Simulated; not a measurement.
# NiPt: which magnetic order is lowest, part 2 of 2

Does NiPt prefer parallel or opposed moments?

Plane-wave spin-polarised DFT; first run at PBEsol; each input names its own settings.

So far. Step 2 (Run 1 (ferro +)): The run ends ferromagnetic, with moments up to 0.639 μB. Step 3 (Start 2: antiferro q=(1/2,1/2,1/2) +−): The run ends non-magnetic by the rule used here (no moment over 0.15 μB; the largest is 0.000), 5.49 meV an atom above the first run in free energy.

**4. Order 3, typed as antiferro q=(0,1/2,1/2) +−**

Level of this step: PBEsol; plane-wave spin-polarised DFT, collinear, PAW, self-consistent single point; PAW set soft_1.

The density is converged from the given moments; the state reached depends on that start.

The cell is doubled to 4 atoms to hold this order.

This run holds the same structure in another cell (a 5.420 → 2.710 Å, b 3.832 → 5.420 Å, α 64.7 → 52.9°, β 52.9 → 90.0°, γ 45.0 → 90.0°).

Input file input.yaml:

```yaml
crystal:
  lattice:
    - [2.7099397941, 0.0, 0.0]
    - [0.0, 5.4198795882, 0.0]
    - [0.0, 2.7099397941, 3.57832]
  atoms:
    - { symbol: Ni, position: [0.5, 0.0, 0.5], spin: 1.0 }
    - { symbol: Ni, position: [0.5, 0.5, 0.5], spin: -1.0 }
    - { symbol: Pt, position: [0.0, 0.0, 0.0] }
    - { symbol: Pt, position: [0.0, 0.5, 0.0] }
magnetization:
  spin_polarized: true
kpoints:
  mp_grid: { grid: [14, 11, 11] }
hamiltonian:
  xc: pbesol
  pseudopotentials: { kind: paw, paw: { folder: soft_1 }, xc_functional: pbe }
scf:
  occupations: { method: fermi_dirac, width: 0.1 }
  lower_state_search: "off"
checkpoint:
  write: ground.run
  compress: false
  write_wavefunctions: false
  write_every: 100000
```

On the command line:

```
dft run input.yaml --threads 4 --pin off --max-ram 8192MiB --backend cpu --events-out ev --progress --plain --runs-dir out
```

Numbers of over 12 decimals in the logs are rounded to 6 here.

The log of the run:

```text
[...]
Crystal: 4 atoms, lattice volume = 52.557 Å³
Basis set: ecut = 420 eV, 1031 PW (Γ)
Bands: 45, of which v1, the nominal top of the filled ones, is band 36 counted from 1 (35 counted from 0)
Symmetry: 8 space group operations
[...]
k-points: 288 of 1694
[...]
Starting moments: Σ|m| = 2 μB on 2 of 4 sites
[...]
Per-site moments (μB) at R_I (Å): [(4.604589244997752e-5, 1.081425), (-4.604589244997757e-5, 1.081425), (-3.008911923480238e-17, 1.081425), (3.008911923480238e-17, 1.081425)]
Free energy (F): -36381.131544 eV
[...]
Internal energy: -36380.881070 eV  (E = F + TS)
E sigma→0 (E₀):  -36381.006307 eV
Entropy (-TS):   -0.250474 eV (-62.619 meV/atom)
Fermi energy:    20.573058 eV
[...]
[key lines of the parts left out:]
SCF converged after 20 iterations
Magnetization: 0.0000 μB (36.0000 up, 36.0000 down)
```

It took 17 s on 4 threads of Arm Neoverse V2, shared host; peak memory 0.93 GiB; 65 s of CPU time.

The site moment vanishes on all atoms.

The run ends non-magnetic by the rule used here (no moment over 0.15 μB; the largest is 0.000), 4.95 meV an atom above the first run in free energy.

**5. Run 4 (antiferro q=(0,0,1/2) +−)**

The density is converged from the given moments; the state reached depends on that start.

This order needs a doubled cell of 4 atoms.

This run holds the same structure in another cell (b 5.420 → 2.710 Å, c 4.489 → 7.157 Å, α 52.9 → 90.0°).

input.yaml, the sections that differ from step 4:

```yaml
crystal:
  lattice:
    - [2.7099397941, 0.0, 0.0]
    - [0.0, 2.7099397941, 0.0]
    - [0.0, 0.0, 7.15664]
  atoms:
    - { symbol: Ni, position: [0.5, 0.5, 0.25], spin: 1.0 }
    - { symbol: Ni, position: [0.5, 0.5, 0.75], spin: -1.0 }
    - { symbol: Pt, position: [0.0, 0.0, 0.0] }
    - { symbol: Pt, position: [0.0, 0.0, 0.5] }
kpoints:
  mp_grid: { grid: [14, 14, 6] }
# magnetization, hamiltonian, scf, checkpoint: as in step 4
```

The log of the run:

```text
[...]
Crystal: 4 atoms, lattice volume = 52.557 Å³
Basis set: ecut = 420 eV, 1035 PW (Γ)
Bands: 45, of which v1, the nominal top of the filled ones, is band 36 counted from 1 (35 counted from 0)
Symmetry: 16 space group operations
[...]
k-points: 144 of 1176
[...]
Starting moments: Σ|m| = 2 μB on 2 of 4 sites
[...]
Absolute magnetization: 0.0000 μB (∫|ρ↑−ρ↓|, with the PAW one-centre terms)
[...]
Per-site moments (μB) at R_I (Å): [(2.0261574137820587e-5, 1.081425), (-2.0261574137820587e-5, 1.081425), (0, 1.081425), (0, 1.081425)]
Free energy (F): -36381.131957 eV
[...]
Internal energy: -36380.881666 eV  (E = F + TS)
E sigma→0 (E₀):  -36381.006812 eV
Entropy (-TS):   -0.250291 eV (-62.573 meV/atom)
Fermi energy:    20.573678 eV
[...]
[key lines of the parts left out:]
SCF converged after 21 iterations
Magnetization: 0.0000 μB (36.0000 up, 36.0000 down)
```

Wall time 8.4 s (4 threads); peak memory 0.63 GiB.

The run ends non-magnetic by the rule used here (no moment over 0.15 μB; the largest is 0.000), 4.85 meV an atom above the first run in free energy.

**6. Run 5 (antiferro q=(0,1/2,0) +−)**

This order needs a doubled cell of 4 atoms.

This run holds the same structure in another cell (b 2.710 → 5.420 Å, c 7.157 → 3.578 Å).

input.yaml, the sections that differ from step 5:

```yaml
crystal:
  lattice:
    - [2.7099397941, 0.0, 0.0]
    - [0.0, 5.4198795882, 0.0]
    - [0.0, 0.0, 3.57832]
  atoms:
    - { symbol: Ni, position: [0.5, 0.25, 0.5], spin: 1.0 }
    - { symbol: Ni, position: [0.5, 0.75, 0.5], spin: -1.0 }
    - { symbol: Pt, position: [0.0, 0.0, 0.0] }
    - { symbol: Pt, position: [0.0, 0.5, 0.0] }
kpoints:
  mp_grid: { grid: [14, 7, 12] }
# magnetization, hamiltonian, scf, checkpoint: as in step 5
```

The log of the run:

```text
[...]
Crystal: 4 atoms, lattice volume = 52.557 Å³
Basis set: ecut = 420 eV, 1017 PW (Γ)
Bands: 45, of which v1, the nominal top of the filled ones, is band 36 counted from 1 (35 counted from 0)
Symmetry: 8 space group operations
[...]
k-points: 224 of 1176
[...]
Starting moments: Σ|m| = 2 μB on 2 of 4 sites
[...]
Per-site moments (μB) at R_I (Å): [(-4.6529870553949574e-5, 1.081425), (4.6529870553949574e-5, 1.081425), (6.91510591844586e-17, 1.081425), (-6.915083205018088e-17, 1.081425)]
Free energy (F): -36381.131957 eV
[...]
Internal energy: -36380.881669 eV  (E = F + TS)
E sigma→0 (E₀):  -36381.006813 eV
Entropy (-TS):   -0.250288 eV (-62.572 meV/atom)
Fermi energy:    20.573668 eV
[...]
[key lines of the parts left out:]
SCF converged after 21 iterations
Magnetization: 0.0000 μB (36.0000 up, 36.0000 down)
```

The job ended after 13 s (4 threads; peak memory 0.79 GiB).

The run ends non-magnetic by the rule used here (no moment over 0.15 μB; the largest is 0.000), 4.85 meV an atom above the first run in free energy.

**7. Energies of the orders**

Lowest of the starts tried; no proof of the ground state; «order kept» is no where a typed moment turned over or fell under 0.15 μB. Ranking, by row:

```tsv
typed order	final state	order kept	energy over the lowest (meV an atom)	energy (meV a magnetic atom)	largest moment (μB)	net moment (μB a cell)	atoms
ferro +	ferromagnetic	yes	0	0	0.639	0.888	2
antiferro q=(0,0,1/2) +-	non-magnetic	no	4.85	9.7	0	0	4
antiferro q=(0,1/2,0) +-	non-magnetic	no	4.85	9.7	0	0	4
antiferro q=(0,1/2,1/2) +-	non-magnetic	no	4.954	9.907	0	0	4
antiferro q=(1/2,1/2,1/2) +-	non-magnetic	no	5.485	10.97	0	0	4
```

**8. Summary of results**

* lowest state found: ferromagnetic (typed ferro +)
* largest site moment in that state: 0.639 μB
* net moment a cell in that state: 0.89 μB
* next state: non-magnetic, 9.70 meV a magnetic atom higher

Of the runs that finished, the ferromagnetic state from the start «ferro +» lies lowest, with moments up to 0.639 μB, 9.7 meV a magnetic atom below the next, a non-magnetic state. That difference is the free energy gained by forming the moments at this smearing; at zero width it is larger. 4 of 5 starts lost or turned typed moments, so their energies belong to the state reached, not the one typed. These are free energies at a smearing of 0.1 eV.

To bear in mind: The k meshes of the cells are not all equivalent, which blurs small differences. Only free energies at a smearing of 0.1 eV are compared; with states at the Fermi level the differences shift at zero width. Only the starts of this study were tried, which is no proof of the ground state: further patterns and wavevectors are not in the ranking. The cell is a computed entry of a database, at its computed volume; whether it is the phase that this substance takes at low temperature was not checked, so the results belong to this structure alone. The program's own search for lower states was off in the run that this rests on.

[Logs and program files are shortened in this print: banners, set-up blocks, solver, clock and traceback lines can be left out without a mark of their own.]

[Logs are printed without paths, hosts, clocks, repeated set-up lines and the standing remarks that a program may print on its own settings, such as how far it seeks lower states.]

[Hosts, paths, dates, database ids (printed as entryN), source tags and the programs' standing remarks are cut or masked in the printed files.]

[Where a cell is said to come from a database of computed structures, the database is the Materials Project.]
